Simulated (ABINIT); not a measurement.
**SiC (scaled on purpose to 0.96 of the tabulated volume): electron–phonon self-energy of the band edges in ABINIT**

Wanted: Fan–Migdal and Debye–Waller terms at the band edges of SiC (scaled on purpose to 0.96 of the tabulated volume), and their convergence with the wavevector mesh.

Method: DFT PBE, scalar-relativistic, plane waves, PseudoDojo norm-conserving pseudopotentials, in ABINIT 10.8.3.

**1. The starting structure**

It takes space group F-43m (No. 216, cubic). The conventional cell has a = 4.299 Å, b = 4.299 Å, c = 4.299 Å, α = 90.00°, β = 90.00°, γ = 90.00°. Si has 4 C at 1.86 Å nearest. Nearest to C lie 4 Si at 1.86 Å. Farther neighbours are not listed.

**2. Ground state**

The ground state, with its potential written out for the Sternheimer part of the self-energy.

File gs.abi:

```
# ground state
tolvrs 1.0d-16
prtden 1
prtwf 1

# basis, mesh and filling
ecut 41.0
ngkpt 8 8 8
nshiftk 1
shiftk 0.0 0.0 0.0
istwfk *1
occopt 1
nband 4
nstep 100
diemac 9.0
prtebands 0
prtgsr 0

# cell and atoms
acell 3*1.0 Angstrom
rprim 
    -2.149550444 0.0 2.149550444
    0.0 2.149550444 2.149550444
    -2.149550444 2.149550444 0.0
ntypat 2
znucl 14 6
natom 2
typat 1 2
xred 
    0.0 0.0 0.0
    0.25 0.25 0.25
pp_dirpath "./pseudo"
pseudos "Si.upf, C.upf"

prtpot 1
```

The run is started by

```sh
$ OMP_NUM_THREADS=1 mpirun -n 5 abinit gs.abi > gs.log
```

Numbers of over 12 decimals in the logs are rounded to 6 here.

The log of the run:

```text
- input  file    -> gs.abi
- output file    -> gs.abo
- root for input  files -> gsi
- root for output files -> gso

 Symmetries : space group F-4 3 m (#216); Bravais cF (face-center cubic)
================================================================================
 Values of the parameters that define the memory need of the present run
     intxc =       0    ionmov =       0      iscf =       7    lmnmax =       6
     lnmax =       6     mgfft =      36  mpssoang =       3    mqgrid =    3001
[...]
0.04688    0.09375    0.04688    0.02344    0.01172
           xangst      0.0000000000E+00  0.0000000000E+00  0.0000000000E+00
[...]
xcart      0.0000000000E+00  0.0000000000E+00  0.0000000000E+00
                      -2.0310308165E+00  2.0310308165E+00  2.0310308165E+00
             xred      0.0000000000E+00  0.0000000000E+00  0.0000000000E+00
                       2.5000000000E-01  2.5000000000E-01  2.5000000000E-01
            znucl       14.00000    6.00000

================================================================================
[key lines of the parts left out:]
pressure_GPa:   1.3140E+01
```

The job ended after 8.5 s (5 MPI ranks of Intel Xeon at 2.80GHz (Skylake/Cascade Lake), shared host; peak memory 0.08 GiB; 41 s of CPU time).

This step gave:

| Quantity | Value |
| --- | --- |
| free energy | -279.4168 eV |
| volume per atom | 9.932 Å³ |
| pressure | 13.14 GPa |

The run ends at a pressure of 13.14 GPa.

**3. Phonons and first-order potentials**

Phonons and first-order potentials on the 4×4×4 mesh, with the field response for the long-range dipole terms.

File dfpt.abi:

```
ndtset 9

# common to the responses
getwfk_filepath "gso_WFK"
nqpt 1
kptopt 3
rfphon 1
rfatpol 1 2
rfdir 1 1 1
tolvrs 1.0d-08
prtpot 1
prtwf 0
prepgkk 0

# d/dk
qpt1 0.0 0.0 0.0
kptopt1 2
rfphon1 0
rfelfd1 2
iscf1 -3
tolvrs1 0.0
tolwfr1 1.0d-18
prtwf1 1
prtpot1 0

# zone centre: displacements and field
qpt2 0.0 0.0 0.0
kptopt2 2
rfelfd2 3
getddk2 1

# the other wavevectors
qpt3 0.25 0.0 0.0
qpt4 0.5 0.0 0.0
qpt5 0.25 0.25 0.0
qpt6 0.5 0.25 0.0
qpt7 -0.25 0.25 0.0
qpt8 0.5 0.5 0.0
qpt9 -0.25 0.5 0.25
getwfq_filepath3 "gso_WFK"
getwfq_filepath4 "gso_WFK"
getwfq_filepath5 "gso_WFK"
getwfq_filepath6 "gso_WFK"
getwfq_filepath7 "gso_WFK"
getwfq_filepath8 "gso_WFK"
getwfq_filepath9 "gso_WFK"

# basis, mesh and filling
ecut 41.0
ngkpt 8 8 8
nshiftk 1
shiftk 0.0 0.0 0.0
istwfk *1
occopt 1
nband 4
nstep 100
diemac 9.0
prtebands 0
prtgsr 0

# cell and atoms
acell 3*1.0 Angstrom
rprim 
    -2.149550444 0.0 2.149550444
    0.0 2.149550444 2.149550444
    -2.149550444 2.149550444 0.0
ntypat 2
znucl 14 6
natom 2
typat 1 2
xred 
    0.0 0.0 0.0
    0.25 0.25 0.25
pp_dirpath "./pseudo"
pseudos "Si.upf, C.upf"
```

The run is started by

```sh
$ OMP_NUM_THREADS=1 mpirun -n 5 abinit dfpt.abi > dfpt.log
```

The log of the run:

```text
- input  file    -> dfpt.abi
- output file    -> dfpt.abo
- root for input  files -> dfpti
- root for output files -> dfpto

 DATASET    1 : space group F-4 3 m (#216); Bravais cF (face-center cubic)
================================================================================
 Values of the parameters that define the memory need for DATASET  1 (RF).
     intxc =       0      iscf =      -3    lmnmax =       6     lnmax =       6
     mgfft =      36  mpssoang =       3    mqgrid =    3001     natom =       2
[...]
[...]
                       outvars : Printing only first  50 k-points.
           xangst      0.0000000000E+00  0.0000000000E+00  0.0000000000E+00
[...]
xcart      0.0000000000E+00  0.0000000000E+00  0.0000000000E+00
                      -2.0310308165E+00  2.0310308165E+00  2.0310308165E+00
             xred      0.0000000000E+00  0.0000000000E+00  0.0000000000E+00
                       2.5000000000E-01  2.5000000000E-01  2.5000000000E-01
            znucl       14.00000    6.00000

================================================================================
```

Wall time 29 min (5 MPI ranks); peak memory 0.14 GiB; 2.3 h of CPU time.

ε∞:

```
6.96 0.00 0.00
0.00 6.96 0.00
0.00 0.00 6.96
```

The ε∞ is isotropic, 6.96.

**4. Bands for the sum, k-mesh 4×4×4**

The sum over wavevectors needs wavefunctions at k + q, with a few empty bands.

File nscf4_14.abi:

```
# bands on the mesh of the sum
iscf -2
getden_filepath "gso_DEN"
tolwfr 1.0d-16
nbdbuf 4
prtwf 1

# basis, mesh and filling
ecut 41.0
ngkpt 4 4 4
nshiftk 1
shiftk 0.0 0.0 0.0
istwfk *1
occopt 1
nband 18
nstep 100
diemac 9.0
prtebands 0
prtgsr 0

# cell and atoms
acell 3*1.0 Angstrom
rprim 
    -2.149550444 0.0 2.149550444
    0.0 2.149550444 2.149550444
    -2.149550444 2.149550444 0.0
ntypat 2
znucl 14 6
natom 2
typat 1 2
xred 
    0.0 0.0 0.0
    0.25 0.25 0.25
pp_dirpath "./pseudo"
pseudos "Si.upf, C.upf"
```

The run is started by

```sh
$ OMP_NUM_THREADS=1 mpirun -n 5 abinit nscf4_14.abi > nscf4_14.log
```

The log of the run:

```text
- input  file    -> nscf4_14.abi
- output file    -> nscf4_14.abo
- root for input  files -> nscf4_14i
- root for output files -> nscf4_14o

 Symmetries : space group F-4 3 m (#216); Bravais cF (face-center cubic)
================================================================================
 Values of the parameters that define the memory need of the present run
     intxc =       0    ionmov =       0      iscf =      -2    lmnmax =       6
     lnmax =       6     mgfft =      36  mpssoang =       3    mqgrid =    3001
[...]
typat      1  2
              wtk        0.01563    0.12500    0.06250    0.09375    0.37500    0.18750
                         0.04688    0.09375
           xangst      0.0000000000E+00  0.0000000000E+00  0.0000000000E+00
[...]
xcart      0.0000000000E+00  0.0000000000E+00  0.0000000000E+00
                      -2.0310308165E+00  2.0310308165E+00  2.0310308165E+00
             xred      0.0000000000E+00  0.0000000000E+00  0.0000000000E+00
                       2.5000000000E-01  2.5000000000E-01  2.5000000000E-01
            znucl       14.00000    6.00000

================================================================================
```

The job ended after 12 s (5 MPI ranks; peak memory 0.07 GiB).

Numbers from this step:

```yaml
gap_on_the_mesh_of_this_run: 1.324 eV
```

**5. Self-energy, k-mesh 4×4×4, fine mesh 4×4×4**

The Fan–Migdal and Debye–Waller terms at the band edges. High empty bands enter by the Sternheimer equation, and the divergence of polar coupling at the zone centre is integrated analytically.

File eph_q4.abi:

```
# electron-phonon self-energy
optdriver 7
eph_task 4
getddb_filepath "merged_DDB"
getdvdb_filepath "merged_DVDB"
getwfk_filepath "nscf4_14o_WFK"
getpot_filepath "gso_POT"
ddb_ngqpt 4 4 4
eph_ngqpt_fine 4 4 4
eph_stern 1
eph_intmeth 1
zcut 0.01 eV
tmesh 0.0 100.0 9
gw_qprange 0
symsigma 1
eph_frohl_ntheta 12
nfreqsp 241
freqspmax 2.4 eV
prtphdos 0
mixprec 1
boxcutmin 1.1
tolwfr 1.0d-14

# basis, mesh and filling
ecut 41.0
ngkpt 4 4 4
nshiftk 1
shiftk 0.0 0.0 0.0
istwfk *1
occopt 1
nband 14
nstep 100
diemac 9.0
prtebands 0
prtgsr 0

# cell and atoms
acell 3*1.0 Angstrom
rprim 
    -2.149550444 0.0 2.149550444
    0.0 2.149550444 2.149550444
    -2.149550444 2.149550444 0.0
ntypat 2
znucl 14 6
natom 2
typat 1 2
xred 
    0.0 0.0 0.0
    0.25 0.25 0.25
pp_dirpath "./pseudo"
pseudos "Si.upf, C.upf"
```

File mrgddb.in:

```
merged_DDB
merged
8
dfpto_DS2_DDB
dfpto_DS3_DDB
dfpto_DS4_DDB
dfpto_DS5_DDB
dfpto_DS6_DDB
dfpto_DS7_DDB
dfpto_DS8_DDB
dfpto_DS9_DDB
```

File mrgdv.in:

```
merged_DVDB
merged
28
dfpto_DS2_POT1
dfpto_DS2_POT4
dfpto_DS3_POT1
dfpto_DS3_POT2
dfpto_DS3_POT4
dfpto_DS3_POT5
dfpto_DS4_POT1
dfpto_DS4_POT2
dfpto_DS4_POT4
dfpto_DS4_POT5
dfpto_DS5_POT1
dfpto_DS5_POT4
dfpto_DS6_POT1
dfpto_DS6_POT2
dfpto_DS6_POT3
dfpto_DS6_POT4
dfpto_DS6_POT5
dfpto_DS6_POT6
dfpto_DS7_POT1
dfpto_DS7_POT3
dfpto_DS7_POT4
dfpto_DS7_POT6
dfpto_DS8_POT1
dfpto_DS8_POT4
dfpto_DS9_POT1
dfpto_DS9_POT2
dfpto_DS9_POT4
dfpto_DS9_POT5
```

The run is started by

```sh
$ OMP_NUM_THREADS=1 mpirun -n 5 abinit eph_q4.abi > eph_q4.log
```

The log of the run:

```text
- input  file    -> eph_q4.abi
- output file    -> eph_q4.abo
- root for input  files -> eph_q4i
- root for output files -> eph_q4o

 Symmetries : space group F-4 3 m (#216); Bravais cF (face-center cubic)
================================================================================
 Values of the parameters that define the memory need of the present run
     intxc =       0    ionmov =       0      iscf =       7    lmnmax =       6
     lnmax =       6     mgfft =      20  mpssoang =       3    mqgrid =    3001
[...]
tolwfr      1.00000000E-14
            tmesh      0.00000000E+00  1.00000000E+02  9.00000000E+00
            typat      1  2
           xangst      0.0000000000E+00  0.0000000000E+00  0.0000000000E+00
[...]
xcart      0.0000000000E+00  0.0000000000E+00  0.0000000000E+00
                      -2.0310308165E+00  2.0310308165E+00  2.0310308165E+00
             xred      0.0000000000E+00  0.0000000000E+00  0.0000000000E+00
                       2.5000000000E-01  2.5000000000E-01  2.5000000000E-01
             zcut      3.67493222E-04 Hartree
            znucl       14.00000    6.00000

================================================================================
```

The job ended after 8.5 s (5 MPI ranks; peak memory 0.08 GiB; 22 s of CPU time).

Bands 1 to 4 are filled; E_QP and Z are left blank where the level sits near a pole and the linearised equation fails. Self energy, by row:

```csv
T (K),k1,k2,k3,band,E_KS (eV),E_QP (eV),E_QP - E_KS (eV),Re Sigma(E_KS) (eV),Im Sigma(E_KS) (eV),Z,Fan-Migdal (eV),Debye-Waller (eV)
0,0,0,0,2,7.245,7.361,0.117,0.144,-0.001,0.809,-1.242,1.386
0,0,0,0,3,7.245,7.361,0.117,0.144,-0.001,0.809,-1.242,1.386
0,0,0,0,4,7.245,7.361,0.117,0.144,-0.001,0.809,-1.242,1.386
0,0,0,0,5,13.95,-,-,-0.106,-0.015,-,-0.351,0.246
300,0,0,0,2,7.245,7.369,0.125,0.156,-0.001,0.798,-1.594,1.751
300,0,0,0,3,7.245,7.369,0.125,0.156,-0.001,0.798,-1.594,1.751
300,0,0,0,4,7.245,7.369,0.125,0.156,-0.001,0.798,-1.594,1.751
300,0,0,0,5,13.95,-,-,-0.135,-0.015,-,-0.446,0.311
600,0,0,0,2,7.245,7.39,0.145,0.194,-0.001,0.746,-2.449,2.643
600,0,0,0,3,7.245,7.39,0.145,0.194,-0.001,0.746,-2.449,2.643
600,0,0,0,4,7.245,7.39,0.145,0.194,-0.001,0.746,-2.449,2.643
600,0,0,0,5,13.95,-,-,-0.201,-0.017,-,-0.67,0.469
0,0.5,0.5,0,3,3.973,4.058,0.085,0.11,-0.003,0.769,-0.742,0.852
0,0.5,0.5,0,4,3.973,4.058,0.085,0.11,-0.003,0.769,-0.742,0.852
0,0.5,0.5,0,5,8.569,8.477,-0.092,-0.137,-0.005,0.676,-0.205,0.068
300,0.5,0.5,0,3,3.973,-,-,0.125,-0.018,-,-0.954,1.079
300,0.5,0.5,0,4,3.973,-,-,0.125,-0.018,-,-0.954,1.079
300,0.5,0.5,0,5,8.569,8.477,-0.092,-0.141,-0.005,0.654,-0.235,0.094
600,0.5,0.5,0,3,3.973,-,-,0.164,-0.074,-,-1.469,1.633
600,0.5,0.5,0,4,3.973,-,-,0.164,-0.074,-,-1.469,1.633
600,0.5,0.5,0,5,8.569,8.48,-0.089,-0.155,-0.008,0.573,-0.308,0.153
```

Non-adiabatic Allen-Heine-Cardona theory, fixed cell. Shift of the fundamental gap, on the mass shell against temperature:

```csv
temperature (K),"shift of the fundamental gap, on the mass shell (meV)"
0,-281
100,-281
200,-286
300,-297
400,-312
500,-330
600,-349
700,-369
800,-391
```

**6. The electron–phonon self-energy, k-mesh 8×8×8, fine mesh 8×8×8**

A denser mesh for the sum, with the potentials interpolated from the coarse one.

eph_q8.abi, as its differences from eph_q4.abi of step 5:

```diff
@@ -5,6 +5,6 @@
 getdvdb_filepath "merged_DVDB"
-getwfk_filepath "nscf4_14o_WFK"
+getwfk_filepath "nscf8_14o_WFK"
 getpot_filepath "gso_POT"
 ddb_ngqpt 4 4 4
-eph_ngqpt_fine 4 4 4
+eph_ngqpt_fine 8 8 8
 eph_stern 1
@@ -25,3 +25,3 @@
 ecut 41.0
-ngkpt 4 4 4
+ngkpt 8 8 8
 nshiftk 1
```

The run is started by

```sh
$ OMP_NUM_THREADS=1 mpirun -n 5 abinit eph_q8.abi > eph_q8.log
```

The log of the run:

```text
- input  file    -> eph_q8.abi
- output file    -> eph_q8.abo
- root for input  files -> eph_q8i
- root for output files -> eph_q8o

 Symmetries : space group F-4 3 m (#216); Bravais cF (face-center cubic)
================================================================================
 Values of the parameters that define the memory need of the present run
     intxc =       0    ionmov =       0      iscf =       7    lmnmax =       6
     lnmax =       6     mgfft =      20  mpssoang =       3    mqgrid =    3001
[...]
tolwfr      1.00000000E-14
            tmesh      0.00000000E+00  1.00000000E+02  9.00000000E+00
            typat      1  2
           xangst      0.0000000000E+00  0.0000000000E+00  0.0000000000E+00
[...]
xcart      0.0000000000E+00  0.0000000000E+00  0.0000000000E+00
                      -2.0310308165E+00  2.0310308165E+00  2.0310308165E+00
             xred      0.0000000000E+00  0.0000000000E+00  0.0000000000E+00
                       2.5000000000E-01  2.5000000000E-01  2.5000000000E-01
             zcut      3.67493222E-04 Hartree
            znucl       14.00000    6.00000

================================================================================
```

The job ended after 15 s (5 MPI ranks; peak memory 0.11 GiB).

Bands 1 to 4 are filled; E_QP and Z are left blank where the level sits near a pole and the linearised equation fails. Self energy, by row:

```csv
T (K),k1,k2,k3,band,E_KS (eV),E_QP (eV),E_QP - E_KS (eV),Re Sigma(E_KS) (eV),Im Sigma(E_KS) (eV),Z,Fan-Migdal (eV),Debye-Waller (eV)
0,0,0,0,2,7.245,7.35,0.105,0.122,-0.001,0.865,-1.29,1.411
0,0,0,0,3,7.245,7.35,0.105,0.122,-0.001,0.865,-1.29,1.411
0,0,0,0,4,7.245,7.35,0.105,0.122,-0.001,0.865,-1.29,1.411
0,0,0,0,5,13.95,-,-,-0.148,-0.044,-,-0.399,0.25
300,0,0,0,2,7.245,7.359,0.115,0.139,-0.002,0.827,-1.709,1.847
300,0,0,0,3,7.245,7.359,0.115,0.139,-0.002,0.827,-1.709,1.847
300,0,0,0,4,7.245,7.359,0.115,0.139,-0.002,0.827,-1.709,1.847
300,0,0,0,5,13.95,-,-,-0.189,-0.055,-,-0.517,0.328
600,0,0,0,2,7.245,7.375,0.13,0.191,-0.005,0.681,-2.64,2.831
600,0,0,0,3,7.245,7.375,0.13,0.191,-0.005,0.681,-2.64,2.831
600,0,0,0,4,7.245,7.375,0.13,0.191,-0.005,0.681,-2.64,2.831
600,0,0,0,5,13.95,-,-,-0.292,-0.091,-,-0.794,0.502
0,0.5,0.5,0,3,3.973,3.992,0.019,0.035,-0.031,0.533,-0.833,0.868
0,0.5,0.5,0,4,3.973,3.992,0.019,0.035,-0.031,0.533,-0.833,0.868
0,0.5,0.5,0,5,8.569,8.498,-0.071,-0.077,-0.001,0.917,-0.147,0.07
300,0.5,0.5,0,3,3.973,-,-,0.038,-0.042,-,-1.101,1.139
300,0.5,0.5,0,4,3.973,-,-,0.038,-0.042,-,-1.101,1.139
300,0.5,0.5,0,5,8.569,8.493,-0.075,-0.083,-0.001,0.907,-0.184,0.101
600,0.5,0.5,0,3,3.973,-,-,0.054,-0.077,-,-1.696,1.75
600,0.5,0.5,0,4,3.973,-,-,0.054,-0.077,-,-1.696,1.75
600,0.5,0.5,0,5,8.569,8.48,-0.089,-0.102,-0.001,0.872,-0.267,0.165
```

Non-adiabatic Allen-Heine-Cardona theory, fixed cell. Shift of the fundamental gap, on the mass shell against temperature:

```csv
temperature (K),"shift of the fundamental gap, on the mass shell (meV)"
0,-199
100,-200
200,-207
300,-222
400,-242
500,-266
600,-293
700,-323
800,-353
```

On the mass shell the zero-point shift moves by +82 meV from the mesh before.

**7. The electron–phonon self-energy, k-mesh 16×16×16, fine mesh 16×16×16**

A denser mesh for the sum, with the potentials interpolated from the coarse one.

eph_q16.abi, as its differences from eph_q8.abi of step 6:

```diff
@@ -5,6 +5,6 @@
 getdvdb_filepath "merged_DVDB"
-getwfk_filepath "nscf8_14o_WFK"
+getwfk_filepath "nscf16_14o_WFK"
 getpot_filepath "gso_POT"
 ddb_ngqpt 4 4 4
-eph_ngqpt_fine 8 8 8
+eph_ngqpt_fine 16 16 16
 eph_stern 1
@@ -25,3 +25,3 @@
 ecut 41.0
-ngkpt 8 8 8
+ngkpt 16 16 16
 nshiftk 1
```

The run is started by

```sh
$ OMP_NUM_THREADS=1 mpirun -n 5 abinit eph_q16.abi > eph_q16.log
```

The log of the run:

```text
- input  file    -> eph_q16.abi
- output file    -> eph_q16.abo
- root for input  files -> eph_q16i
- root for output files -> eph_q16o

 Symmetries : space group F-4 3 m (#216); Bravais cF (face-center cubic)
================================================================================
 Values of the parameters that define the memory need of the present run
     intxc =       0    ionmov =       0      iscf =       7    lmnmax =       6
     lnmax =       6     mgfft =      20  mpssoang =       3    mqgrid =    3001
[...]
tolwfr      1.00000000E-14
            tmesh      0.00000000E+00  1.00000000E+02  9.00000000E+00
            typat      1  2
           xangst      0.0000000000E+00  0.0000000000E+00  0.0000000000E+00
[...]
xcart      0.0000000000E+00  0.0000000000E+00  0.0000000000E+00
                      -2.0310308165E+00  2.0310308165E+00  2.0310308165E+00
             xred      0.0000000000E+00  0.0000000000E+00  0.0000000000E+00
                       2.5000000000E-01  2.5000000000E-01  2.5000000000E-01
             zcut      3.67493222E-04 Hartree
            znucl       14.00000    6.00000

================================================================================
```

Run time: 30 s. Hardware: 5 MPI ranks; peak memory 0.15 GiB; 2.4 min of CPU time.

Bands 1 to 4 are filled; E_QP and Z are left blank where the level sits near a pole and the linearised equation fails. Self energy, by row:

```csv
T (K),k1,k2,k3,band,E_KS (eV),E_QP (eV),E_QP - E_KS (eV),Re Sigma(E_KS) (eV),Im Sigma(E_KS) (eV),Z,Fan-Migdal (eV),Debye-Waller (eV)
0,0,0,0,2,7.245,7.339,0.094,0.115,-0.002,0.821,-1.305,1.42
0,0,0,0,3,7.245,7.339,0.094,0.115,-0.002,0.821,-1.305,1.42
0,0,0,0,4,7.245,7.339,0.094,0.115,-0.002,0.821,-1.305,1.42
0,0,0,0,5,13.95,-,-,-0.146,-0.024,-,-0.398,0.252
300,0,0,0,2,7.245,7.361,0.117,0.133,-0.005,0.875,-1.775,1.908
300,0,0,0,3,7.245,7.361,0.117,0.133,-0.005,0.875,-1.775,1.908
300,0,0,0,4,7.245,7.361,0.117,0.133,-0.005,0.875,-1.775,1.908
300,0,0,0,5,13.95,-,-,-0.177,-0.048,-,-0.516,0.339
600,0,0,0,2,7.245,-,-,0.181,-0.014,-,-2.772,2.952
600,0,0,0,3,7.245,-,-,0.181,-0.014,-,-2.772,2.952
600,0,0,0,4,7.245,-,-,0.181,-0.014,-,-2.772,2.952
600,0,0,0,5,13.95,-,-,-0.261,-0.094,-,-0.784,0.524
0,0.5,0.5,0,3,3.973,3.982,0.009,0.013,-0.058,0.648,-0.86,0.873
0,0.5,0.5,0,4,3.973,3.982,0.009,0.013,-0.058,0.648,-0.86,0.873
0,0.5,0.5,0,5,8.569,8.51,-0.059,-0.062,-0.001,0.942,-0.132,0.07
300,0.5,0.5,0,3,3.973,3.983,0.01,0.015,-0.066,0.644,-1.162,1.177
300,0.5,0.5,0,4,3.973,3.983,0.01,0.015,-0.066,0.644,-1.162,1.177
300,0.5,0.5,0,5,8.569,8.504,-0.065,-0.069,-0.001,0.932,-0.174,0.104
600,0.5,0.5,0,3,3.973,3.985,0.012,0.021,-0.09,0.571,-1.804,1.825
600,0.5,0.5,0,4,3.973,3.985,0.012,0.021,-0.09,0.571,-1.804,1.825
600,0.5,0.5,0,5,8.569,8.486,-0.083,-0.092,-0.001,0.894,-0.265,0.172
```

Non-adiabatic Allen-Heine-Cardona theory, fixed cell. Shift of the fundamental gap, on the mass shell against temperature:

```csv
temperature (K),"shift of the fundamental gap, on the mass shell (meV)"
0,-177
100,-178
200,-188
300,-202
400,-223
500,-247
600,-273
700,-301
800,-329
```

On the mass shell the zero-point shift moves by +22 meV from the mesh before.

(Continued in part 2 of 2.)

[Launcher and loader lines and one remark on files are left out of these logs.]

[Logs are printed without paths, hosts, clocks, repeated set-up lines and the standing remarks that a program may print on its own settings, such as how far it seeks lower states.]

[Hosts, paths, dates, database ids (printed as entryN), source tags and the programs' standing remarks are cut or masked in the printed files.]
